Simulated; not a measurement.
**fcc Cu(111) / hcp Ru(0001) interface, two mixed layers, 2x2: specific resistance**

Aim: the specific resistance of the fcc Cu(111) / hcp Ru(0001) interface, two mixed layers, 2x2. Experiment: current-perpendicular-to-plane resistances of sputtered multilayers at 4.2 K give 2AR = 2.2 fΩ m² (J. Bass, CPP magnetoresistance of magnetic multilayers: a critical review, arXiv:1511.07387 (2015), Table 10). Those interfaces are textured, rough and intermixed over some layers.

Calculated with an electronic-structure code; plane-wave DFT, PBE, PAW files; ballistic transport by layer matching (Landauer), zero bias; PAW set soft_1.

**1. Starting point**

The cell holds 84 atoms: 36 Cu and 48 Ru. Cell: a = 5.262 Å, b = 5.262 Å, c = 44.904 Å, α = 90.0°, β = 90.0°, γ = 120.0°. It derives from Cu and Ru. Regions: Cu, 36 atoms (34 Cu and 2 Ru); Ru, 48 atoms (2 Cu and 46 Ru). The structure's axis is c.

**2. Transmission: mixed layers, first draw**

Sputtered interfaces are intermixed. The two layers next to the interface are filled half and half at random in a 2×2 cell. Energies from -0.06 to 0.06 eV in steps of 0.04 eV are too few for the program's thermal sum, so it prints no conductance; for a metal the transmission near the Fermi level serves, at a fraction of the cost.

input.yaml

```yaml
crystal:
  lattice:
    - [5.2619627297, 0.0, 0.0]
    - [-2.6309813649, 4.5569933977, 0.0]
    - [0.0, 0.0, 44.9041155987]
  atoms:
    - { symbol: Cu, position: [0.0, 0.0, 0.0222696737] }
    - { symbol: Cu, position: [0.0, 0.5, 0.0222696737] }
    - { symbol: Cu, position: [0.5, 0.0, 0.0222696737] }
    - { symbol: Cu, position: [0.5, 0.5, 0.0222696737] }
    - { symbol: Cu, position: [0.1666666667, 0.3333333333, 0.0661427587] }
    - { symbol: Cu, position: [0.1666666667, 0.8333333333, 0.0661427587] }
    - { symbol: Cu, position: [0.6666666667, 0.3333333333, 0.0661427587] }
    - { symbol: Cu, position: [0.6666666667, 0.8333333333, 0.0661427587] }
    - { symbol: Cu, position: [0.3333333333, 0.1666666667, 0.1100158438] }
    - { symbol: Cu, position: [0.3333333333, 0.6666666667, 0.1100158438] }
    - { symbol: Cu, position: [0.8333333333, 0.1666666667, 0.1100158438] }
    - { symbol: Cu, position: [0.8333333333, 0.6666666667, 0.1100158438] }
    - { symbol: Cu, position: [0.0, 0.0, 0.1538889288] }
    - { symbol: Cu, position: [0.0, 0.5, 0.1538889288] }
    - { symbol: Cu, position: [0.5, 0.0, 0.1538889288] }
    - { symbol: Cu, position: [0.5, 0.5, 0.1538889288] }
    - { symbol: Cu, position: [0.1666666667, 0.3333333333, 0.1977620139] }
    - { symbol: Cu, position: [0.1666666667, 0.8333333333, 0.1977620139] }
    - { symbol: Cu, position: [0.6666666667, 0.3333333333, 0.1977620139] }
    - { symbol: Cu, position: [0.6666666667, 0.8333333333, 0.1977620139] }
    - { symbol: Cu, position: [0.3333333333, 0.1666666667, 0.241635099] }
    - { symbol: Cu, position: [0.3333333333, 0.6666666667, 0.241635099] }
    - { symbol: Cu, position: [0.8333333333, 0.1666666667, 0.241635099] }
    - { symbol: Cu, position: [0.8333333333, 0.6666666667, 0.241635099] }
    - { symbol: Cu, position: [0.0, 0.0, 0.285508184] }
    - { symbol: Cu, position: [0.0, 0.5, 0.285508184] }
    - { symbol: Cu, position: [0.5, 0.0, 0.285508184] }
    - { symbol: Cu, position: [0.5, 0.5, 0.285508184] }
    - { symbol: Cu, position: [0.1666666667, 0.3333333333, 0.3293812691] }
    - { symbol: Cu, position: [0.1666666667, 0.8333333333, 0.3293812691] }
    - { symbol: Cu, position: [0.6666666667, 0.3333333333, 0.3293812691] }
    - { symbol: Cu, position: [0.6666666667, 0.8333333333, 0.3293812691] }
    - { symbol: Cu, position: [0.3333333333, 0.1666666667, 0.3732543541] }
    - { symbol: Cu, position: [0.3333333333, 0.6666666667, 0.3732543541] }
    - { symbol: Ru, position: [0.8333333333, 0.1666666667, 0.3732543541] }
    - { symbol: Ru, position: [0.8333333333, 0.6666666667, 0.3732543541] }
    - { symbol: Cu, position: [0.0, 0.0, 0.4204051564] }
    - { symbol: Ru, position: [0.0, 0.5, 0.4204051564] }
    - { symbol: Ru, position: [0.5, 0.0, 0.4204051564] }
    - { symbol: Cu, position: [0.5, 0.5, 0.4204051564] }
    - { symbol: Ru, position: [0.3333333333, 0.1666666667, 0.470833676] }
    - { symbol: Ru, position: [0.3333333333, 0.6666666667, 0.470833676] }
    - { symbol: Ru, position: [0.8333333333, 0.1666666667, 0.470833676] }
    - { symbol: Ru, position: [0.8333333333, 0.6666666667, 0.470833676] }
    - { symbol: Ru, position: [0.0, 0.0, 0.5212621955] }
    - { symbol: Ru, position: [0.0, 0.5, 0.5212621955] }
    - { symbol: Ru, position: [0.5, 0.0, 0.5212621955] }
    - { symbol: Ru, position: [0.5, 0.5, 0.5212621955] }
    - { symbol: Ru, position: [0.3333333333, 0.1666666667, 0.571690715] }
    - { symbol: Ru, position: [0.3333333333, 0.6666666667, 0.571690715] }
    - { symbol: Ru, position: [0.8333333333, 0.1666666667, 0.571690715] }
    - { symbol: Ru, position: [0.8333333333, 0.6666666667, 0.571690715] }
    - { symbol: Ru, position: [0.0, 0.0, 0.6221192346] }
    - { symbol: Ru, position: [0.0, 0.5, 0.6221192346] }
    - { symbol: Ru, position: [0.5, 0.0, 0.6221192346] }
    - { symbol: Ru, position: [0.5, 0.5, 0.6221192346] }
    - { symbol: Ru, position: [0.3333333333, 0.1666666667, 0.6725477541] }
    - { symbol: Ru, position: [0.3333333333, 0.6666666667, 0.6725477541] }
    - { symbol: Ru, position: [0.8333333333, 0.1666666667, 0.6725477541] }
    - { symbol: Ru, position: [0.8333333333, 0.6666666667, 0.6725477541] }
    - { symbol: Ru, position: [0.0, 0.0, 0.7229762737] }
    - { symbol: Ru, position: [0.0, 0.5, 0.7229762737] }
    - { symbol: Ru, position: [0.5, 0.0, 0.7229762737] }
    - { symbol: Ru, position: [0.5, 0.5, 0.7229762737] }
    - { symbol: Ru, position: [0.3333333333, 0.1666666667, 0.7734047932] }
    - { symbol: Ru, position: [0.3333333333, 0.6666666667, 0.7734047932] }
    - { symbol: Ru, position: [0.8333333333, 0.1666666667, 0.7734047932] }
    - { symbol: Ru, position: [0.8333333333, 0.6666666667, 0.7734047932] }
    - { symbol: Ru, position: [0.0, 0.0, 0.8238333127] }
    - { symbol: Ru, position: [0.0, 0.5, 0.8238333127] }
    - { symbol: Ru, position: [0.5, 0.0, 0.8238333127] }
    - { symbol: Ru, position: [0.5, 0.5, 0.8238333127] }
    - { symbol: Ru, position: [0.3333333333, 0.1666666667, 0.8742618323] }
    - { symbol: Ru, position: [0.3333333333, 0.6666666667, 0.8742618323] }
    - { symbol: Ru, position: [0.8333333333, 0.1666666667, 0.8742618323] }
    - { symbol: Ru, position: [0.8333333333, 0.6666666667, 0.8742618323] }
    - { symbol: Ru, position: [0.0, 0.0, 0.9246903518] }
    - { symbol: Ru, position: [0.0, 0.5, 0.9246903518] }
    - { symbol: Ru, position: [0.5, 0.0, 0.9246903518] }
    - { symbol: Ru, position: [0.5, 0.5, 0.9246903518] }
    - { symbol: Ru, position: [0.3333333333, 0.1666666667, 0.9751188714] }
    - { symbol: Ru, position: [0.3333333333, 0.6666666667, 0.9751188714] }
    - { symbol: Ru, position: [0.8333333333, 0.1666666667, 0.9751188714] }
    - { symbol: Ru, position: [0.8333333333, 0.6666666667, 0.9751188714] }
kpoints:
  mp_grid: { grid: [5, 5, 1] }
hamiltonian:
  xc: pbe
  pseudopotentials: { kind: paw, paw: { folder: soft_1 } }
scf:
  occupations: { method: fermi_dirac, width: 0.1 }
output:
  transmission:
    leads: [[12, 16], [60, 68]]
    kmesh: [16, 16]
    e_range: [-0.06, 0.06]
    de: 0.04
  write_potential: true
  write_density: true
  volumetric_format: npy
  elf: true
```

On the command line:

```console
> dft run input.yaml --threads 4 --pin off --max-ram 15360MiB --backend cpu --events-out ev --progress --plain --runs-dir out
```

Numbers of over 12 decimals in the logs are rounded to 6 here.

Log:

```text
Engine: dft, aarch64-unknown-linux-gnu
Pseudopotentials: kind: paw
Pseudopotential: Cu, paw, valence charge 19, recommended cutoff 420 eV (normal), soft_1/Cu.paw
Pseudopotential: Ru, paw, valence charge 16, recommended cutoff 420 eV (normal), soft_1/Ru.paw
Functional definition: PBE
  parameter kappa = 0.804
  parameter beta = 0.066725
  exchange = pbe_x(kappa = kappa, mu = beta*pi^2/3)
  correlation = pbe_c(beta = beta)
Crystal: 84 atoms, lattice volume = 1076.744 Å³
Basis set: ecut = 420 eV, 21073 PW (Γ)
Bands: 872, of which v1, the nominal top of the filled ones, is band 726 counted from 1 (725 counted from 0)
Symmetry: 1 space group operations
Space group: P1 (ITA 1), of the structure as read, at distance tolerance 1.0e-4 Å
k-points: 13 of 25 (time reversal used)
Non-local potential: Cu, projectors of the file, l = 0: 3, l = 1: 2, l = 2: 3, l = 3: 1
Non-local potential: Ru, projectors of the file, l = 0: 3, l = 1: 2, l = 2: 2, l = 3: 1
PAW form: soft (Blöchl's): semilocal exchange-correlation on the pseudo side does not see the compensation charge
PAW one-centre angular grid: Cu, 590 points (default); XC on 64 Gauss nodes
PAW one-centre angular grid: Ru, 590 points (default); XC on 64 Gauss nodes
Initial density: superposition of atomic densities (chi_scale 0.1, normalization cell, long waves of neutral atoms (reshape's long-wave potential 64.23 eV rms, cloud 2.78 Å wide))
Initial wavefunctions: pseudopotential atomic-orbital guess
Functional: x = pbe(κ = 0.804, μ = 0.219515), c = pbe(β = 0.066725)
SCF iter   1: F=—  HF=-520730.085713 eV  |F-HF|=—  |Δ(HF+E_count)|=         —  Δρ=1.60e-1  dr2=1.58e3  ethr=3.10e-3  ⟨swp⟩=4.8  Hψ=33245  notcnv=0  defer=94
preconditioner: auto → Kerker (q_TF=auto, 2.868 Å⁻¹)  [metal: Δε(μ)=0.001 eV  Ē_g=6.643 eV  σ=0.100 eV  W_gap=0.00  n_scr=454 (ndim 8)  ℏωp=31.6 eV  f_vac=0.000  D(μ)=61.48/eV (n_scr^D=614)]
SCF iter   2: F=—  HF=-520690.266864 eV  |F-HF|=—  |Δ(HF+E_count)|=    3.98e1  Δρ=6.39e-2  dr2=5.96e2  ethr=3.10e-3  ⟨swp⟩=2.0  Hψ=19569  notcnv=0  defer=783
SCF iter   3: F=—  HF=-520680.633131 eV  |F-HF|=—  |Δ(HF+E_count)|=    9.63e0  Δρ=6.00e-2  dr2=7.92e2  ethr=3.10e-3  ⟨swp⟩=2.2  Hψ=18957  notcnv=0  defer=774
SCF iter   4: F=—  HF=-520677.166477 eV  |F-HF|=—  |Δ(HF+E_count)|=    3.47e0  Δρ=2.61e-2  dr2=3.00e2  ethr=3.10e-3  ⟨swp⟩=2.0  Hψ=11158  notcnv=0  defer=774
SCF iter   5: F=—  HF=-520677.020341 eV  |F-HF|=—  |Δ(HF+E_count)|=   1.46e-1  Δρ=7.95e-3  dr2=5.54e1  ethr=3.10e-3  ⟨swp⟩=1.5  Hψ=13068  notcnv=0  defer=787
SCF iter   6: F=—  HF=-520676.877545 eV  |F-HF|=—  |Δ(HF+E_count)|=   1.43e-1  Δρ=5.99e-3  dr2=1.23e1  ethr=3.10e-3  ⟨swp⟩=1.0  Hψ=10536  notcnv=0  defer=787
SCF iter   7: F=—  HF=-520676.702232 eV  |F-HF|=—  |Δ(HF+E_count)|=   1.75e-1  Δρ=2.45e-3  dr2=9.16e-1  ethr=8.48e-4  ⟨swp⟩=1.2  Hψ=10560  notcnv=0  defer=800
SCF iter   8: F=—  HF=-520676.729496 eV  |F-HF|=—  |Δ(HF+E_count)|=   2.73e-2  Δρ=1.61e-3  dr2=5.33e-1  ethr=6.31e-5  ⟨swp⟩=1.2  Hψ=13044  notcnv=0  defer=795
SCF iter   9: F=—  HF=-520676.724861 eV  |F-HF|=—  |Δ(HF+E_count)|=   4.63e-3  Δρ=1.43e-3  dr2=1.26e-1  ethr=3.67e-5  ⟨swp⟩=1.0  Hψ=10541  notcnv=0  defer=795
SCF iter  10: F=—  HF=-520676.720958 eV  |F-HF|=—  |Δ(HF+E_count)|=   3.90e-3  Δρ=5.50e-4  dr2=1.67e-2  ethr=8.67e-6  ⟨swp⟩=2.0  Hψ=11247  notcnv=0  defer=795
SCF iter  11: F=—  HF=-520676.721063 eV  |F-HF|=—  |Δ(HF+E_count)|=   1.05e-4  Δρ=3.38e-4  dr2=2.01e-2  ethr=1.15e-6  ⟨swp⟩=2.0  Hψ=13342  notcnv=0  defer=795
SCF iter  12: F=—  HF=-520676.720834 eV  |F-HF|=—  |Δ(HF+E_count)|=   2.29e-4  Δρ=9.88e-5  dr2=2.78e-3  ethr=1.15e-6  ⟨swp⟩=1.0  Hψ=10541  notcnv=0  defer=795
SCF iter  13: F=—  HF=-520676.720800 eV  |F-HF|=—  |Δ(HF+E_count)|=   3.45e-5  Δρ=4.13e-5  dr2=4.32e-4  ethr=1.91e-7  ⟨swp⟩=1.0  Hψ=10541  notcnv=0  defer=795
SCF iter  14: F=—  HF=-520676.720790 eV  |F-HF|=—  |Δ(HF+E_count)|=   9.88e-6  Δρ=1.07e-5  dr2=1.86e-5  ethr=2.98e-8  ⟨swp⟩=1.0  Hψ=10541  notcnv=0  defer=795
SCF iter  15: F=—  HF=-520676.722891 eV  |F-HF|=—  |Δ(HF+E_count)|=   2.10e-3  Δρ=2.71e-5  dr2=5.40e-5  ethr=1.28e-9  ⟨swp⟩=2.0  Hψ=14330  notcnv=0  defer=795
SCF iter  16: F=—  HF=-520676.722890 eV  |F-HF|=—  |Δ(HF+E_count)|=   1.16e-6  Δρ=8.23e-6  dr2=1.35e-6  ethr=1.28e-9  ⟨swp⟩=2.0  Hψ=12959  notcnv=0  defer=795
SCF iter  17: F=—  HF=-520676.722890 eV  |F-HF|=—  |Δ(HF+E_count)|=   1.79e-8  Δρ=1.79e-6  dr2=3.39e-7  ethr=9.28e-11  ⟨swp⟩=2.0  Hψ=14041  notcnv=0  defer=795
SCF iter  18: F=—  HF=-520676.722890 eV  |F-HF|=—  |Δ(HF+E_count)|=   2.27e-9  Δρ=1.49e-6  dr2=1.17e-7  ethr=6.89e-12  ⟨swp⟩=8.0  Hψ=31295  notcnv=0
SCF iter  19: F=-520676.722890 eV  HF=-520676.722890 eV  |F-HF|=1.36e-8  |Δ(HF+E_count)|=   3.38e-9  Δρ=3.93e-7  dr2=1.24e-8  ethr=6.89e-12  ⟨swp⟩=2.0  Hψ=20662  notcnv=0
SCF 1 converged in 19 iterations: F = -520676.722890 eV  dr2 = 1.24e-8
  greatest PAW one-centre occupation: 1.000 electrons in one spin orbital (limit 2), on the Ru atom at site 34 (counted from 0), in its partial waves of l = 0
transmission: 650 of 6500 steps passed
transmission: 1300 of 6500 steps passed
[...]
transmission: 6500 of 6500 steps passed
SCF converged after 19 iterations
Free energy (F): -520676.722890 eV
Harris-Foulkes:  -520676.722890 eV  (|F-HF|=1.36e-8)
Internal energy: -520674.511831 eV  (E = F + TS)
E sigma→0 (E₀):  -520675.617360 eV
Entropy (-TS):   -2.211059 eV (-26.322 meV/atom)
Fermi energy:    20.570505 eV
--- Per-component energies (eV) ---
  E_band       = -15141.084512
  E_kinetic    = 31538.205706
  E_local      = -561027.620275  (includes V_loc(G=0)·N_el)
  E_nonlocal   = 51835.683496
  E_hartree    = 258224.924215
  E_xc         = -10653.504283
  E_vxc        = -13539.537162  (∫ρ·V_xc dr)
  E_paw        = -233401.634612  (= ΣΔE_a)
  E_vpaw       = -40397.791231  (= ΣTr[D̂ρ^β])
  E_aug_tail   = 0.068614  (compensation charges beyond the density's cutoff)
  E_ewald      = -57190.634692
  E_smearing   = -2.211059  (= −TS)
  E_closure    = 0.000000  (closes the sum)
  Σ components = -520676.722890   (vs F -520676.722890, Δ=0.00e0)
--- Band table (eV; the first three rows and the last of 13) ---
  k-point 0: bands = [... 722 lower, 21.1048, 21.1366, 21.1650, 21.1976, 21.2199, 21.2930, 21.3061, 21.3315, ... 142 higher]
  k-point 1: bands = [... 722 lower, 20.7925, 20.8108, 20.8413, 20.8952, 20.9264, 20.9576, 20.9922, 21.0189, ... 142 higher]
  k-point 2: bands = [... 722 lower, 20.2824, 20.3277, 20.3550, 20.3618, 20.3810, 20.4117, 20.4298, 20.4527, ... 142 higher]
  k-point 12: bands = [... 722 lower, 20.4192, 20.4321, 20.4327, 20.4404, 20.4521, 20.4632, 20.5392, 20.5989, ... 142 higher]
--- Transmission ---
  basis      : 211 plane waves across, 50 finite elements along
  points     : 130, standing for a mesh of 16 x 16
  energies   : 4 from -0.060000 to 0.060000 eV about the Fermi level, 0.040000 eV apart; the leads are filled to 0.000000 eV, and channels, transmission and decay are at -0.020000 eV
  crystal 0  : Cu4, at the sites [12, 16], period 1.9701 Å, over 15.76 Å; its Hamiltonian steps by up to 6.6 meV
    offset         : up to 0.0000 Å between an atom of the period and one for which it stands
    channels       : 3.472656e0 a spin
    conductance    : none, the energies end too early or step too widely for 300 K: set another output.transmission.e_range or a lower de, or, where they end at an eighth of basis.ecutwfc, a higher one
  crystal 1  : Ru8, at the sites [60, 68], period 4.5289 Å, over 24.91 Å; its Hamiltonian steps by up to 6.2 meV
    offset         : up to 0.0000 Å between an atom of the period and one for which it stands
    channels       : 5.375000e0 a spin
    conductance    : none, the energies end too early or step too widely for 300 K: set another output.transmission.e_range or a lower de, or, where they end at an eighth of basis.ecutwfc, a higher one
  junction   : crystal 0 to crystal 1, 8.59 to 30.63 Å
    transmission   : 1.509740e0 a spin
    conductance    : none, the energies end too early or step too widely for 300 K: set another output.transmission.e_range or a lower de, or, where they end at an eighth of basis.ecutwfc, a higher one
```

It took 47 min on 4 threads of Arm Neoverse V1, shared host; peak memory 9.7 GiB; 3 h of CPU time.

The column dr2 measures how far the density is from self-consistency, as an energy; F and HF (Harris–Foulkes) agree once it is small.

This step gave:

| Quantity | Value |
| --- | --- |
| free energy | -520676.7229 eV |
| energy at zero smearing | -520675.6174 eV |
| Fermi energy | 20.57 eV |
| cell area | 23.98 Å² |
| transmission per spin nearest the Fermi level | 1.510 |
| open channels per spin nearest the Fermi level | 3.473 |
| open channels per spin, upper lead | 5.375 |
| step of the lead's potential | 6.6 meV |
| step of the upper lead's potential | 6.2 meV |

Per spin. Table of transmission, zone mean by energy, zero at the Fermi level:

```tsv
energy (eV)	transmission, zone mean
-0.0600	1.53
-0.0200	1.51
0.0200	1.55
0.0600	1.55
```

Per spin. Open channels, zone mean against energy, zero at the Fermi level:

```tsv
energy (eV)	lead	upper lead
-0.0600	3.48	5.34
-0.0200	3.47	5.38
0.0200	3.48	5.51
0.0600	3.48	5.09
```

Transmission over k1 and k2. At -0.0200 eV from the Fermi level (the log's summary may quote the solved energy on the other side of it).

Ten even steps from '_' (0.31) to '@' (3.16):
```
++----::::--::--======--::::--++
::--::::----::==::::::::____..::
----==----------==--________::--
::--::--++**######==--..____::--
--::::--########%%%%----..::--::
::::..--**##%%%%%%%%##==--__..::
--==::++**%%@@%%%%@@%%%%==--__--
--::==--%%##@@##%%##@@##%%--==::
----__--==%%%%@@%%%%@@%%**++::==
::::..__--==##%%%%%%%%##**--..::
--::--::..----%%%%########--::::
::--::____..--==######**++--::--
----::________--==----------==--
::::..____::::::::==::----::::--
++++--::::--======--::--::::----
==++==--::----======----::--==++
```
Columns: k1 (b1) from -0.5 to 0.438; rows upwards: k2 (b2) from -0.5 to 0.438.

Open channels over k1 and k2. At -0.0200 eV from the Fermi level (the log's summary may quote the solved energy on the other side of it).

Values, 16 rows by 16 columns:
```
4.00 4.00 4.00 3.00 3.00 3.00 3.00 4.00 4.00 4.00 3.00 3.00 3.00 3.00 3.00 3.00
3.00 4.00 4.00 4.00 3.00 3.00 3.00 4.00 3.00 4.00 3.00 3.00 3.00 3.00 3.00 3.00
3.00 3.00 4.00 4.00 4.00 3.00 3.00 4.00 4.00 4.00 3.00 3.00 3.00 3.00 3.00 3.00
3.00 3.00 3.00 4.00 4.00 4.00 4.00 4.00 4.00 4.00 3.00 3.00 3.00 3.00 3.00 3.00
3.00 3.00 3.00 3.00 4.00 4.00 4.00 4.00 4.00 4.00 3.00 3.00 3.00 3.00 3.00 3.00
3.00 3.00 3.00 3.00 4.00 4.00 4.00 4.00 4.00 4.00 4.00 3.00 3.00 3.00 3.00 3.00
4.00 4.00 4.00 4.00 4.00 4.00 4.00 3.00 3.00 4.00 4.00 4.00 4.00 4.00 4.00 4.00
4.00 4.00 4.00 4.00 4.00 4.00 4.00 3.00 3.00 3.00 4.00 4.00 4.00 4.00 4.00 4.00
4.00 4.00 4.00 4.00 4.00 4.00 4.00 4.00 3.00 3.00 4.00 4.00 4.00 4.00 4.00 4.00
3.00 3.00 3.00 3.00 3.00 3.00 4.00 4.00 4.00 4.00 4.00 4.00 4.00 3.00 3.00 3.00
3.00 3.00 3.00 3.00 3.00 3.00 3.00 4.00 4.00 4.00 4.00 4.00 4.00 3.00 3.00 3.00
3.00 3.00 3.00 3.00 3.00 3.00 3.00 4.00 4.00 4.00 4.00 4.00 4.00 4.00 3.00 3.00
3.00 3.00 3.00 3.00 3.00 3.00 3.00 4.00 4.00 4.00 3.00 3.00 4.00 4.00 4.00 3.00
3.00 3.00 3.00 3.00 3.00 3.00 3.00 4.00 3.00 4.00 3.00 3.00 3.00 4.00 4.00 4.00
4.00 3.00 3.00 3.00 3.00 3.00 3.00 4.00 4.00 4.00 3.00 3.00 3.00 3.00 4.00 4.00
4.00 4.00 3.00 3.00 3.00 3.00 3.00 4.00 4.00 4.00 3.00 3.00 3.00 3.00 3.00 4.00
```
Columns: k1 (b1) from -0.5 to 0.438; rows upwards: k2 (b2) from -0.5 to 0.438.

ELF in the ca plane at fractional y = 0.000, with atoms of Cu and Ru within 0.2 Å of it. It is the smooth field of the valence electrons, not physical close to the nuclei.

Ten even steps from '0' (0.15) to '9' (0.69), each cell a mean:
```
11111112100530011112222221025001222221487851
00011000100000010002123211000001122222256532
00010000010001100001135411110111134312222212
00000000011011100001135412211121145411222222
00010000110000100001123222234322123212134322
10011001100100011011111122577732211222377741
21111122101960022111112222676741222221586761
11111112100530021101111221687741222221477851
00011000100000110001000011366522222122256532
00010000010001100000000001122112134312122212
00000000011011100000000001111121145412222222
00010000010000100001100001000011123212134322
00011001100100010001111120001001221122378741
21111122101960022111223320059201332221586761
```
Columns run along c (16.0 Å, from fractional 0.20 to 0.55 of the cell), rows up along a (5.3 Å). Atoms in or near the plane, at fractional coordinates: Cu at (0.29, 0.00), Cu at (0.29, 0.50), Cu at (0.42, 0.00), Ru at (0.42, 0.50), Ru at (0.52, 0.00), Ru at (0.52, 0.50).

Valence density in the ca plane at fractional y = 0.000, with atoms of Cu and Ru within 0.2 Å of it. It is the smooth field of the valence electrons, not physical close to the nuclei.

Values in e/Å³, 8 rows by 16 columns, each cell a mean:
```
 0  0  0  2 12  0  0  0  0  2 11  0  0  0  5  2
 1  0  1  0  0  0  1  1  1  0  0  0  1  0  1  0
 1  0  1  0  1  0  1  1  1  1  1  0  1  0  1  1
 0  0  0  3 22  0  0  0  0  3  7  1  0  0  7  3
 0  0  0  2 12  0  0  0  0  2  6  1  0  0  5  2
 1  0  1  0  0  0  1  0  1  0  1  0  1  0  1  0
 1  0  1  0  1  0  1  0  1  0  1  0  1  0  1  1
 0  0  0  3 23  0  0  0  0  3 22  0  0  0  7  3
```
Columns run along c (16.0 Å, from fractional 0.20 to 0.55 of the cell), rows up along a (5.3 Å). Atoms in or near the plane, at fractional coordinates: Cu at (0.29, 0.00), Cu at (0.29, 0.50), Cu at (0.42, 0.00), Ru at (0.42, 0.50), Ru at (0.52, 0.00), Ru at (0.52, 0.50).

[end of part 1 of 2]

[Logs are printed without paths, hosts, clocks, repeated set-up lines and the standing remarks that a program may print on its own settings, such as how far it seeks lower states.]

[Hosts, paths, dates, database ids (printed as entryN), source tags and the programs' standing remarks are cut or masked in the printed files.]
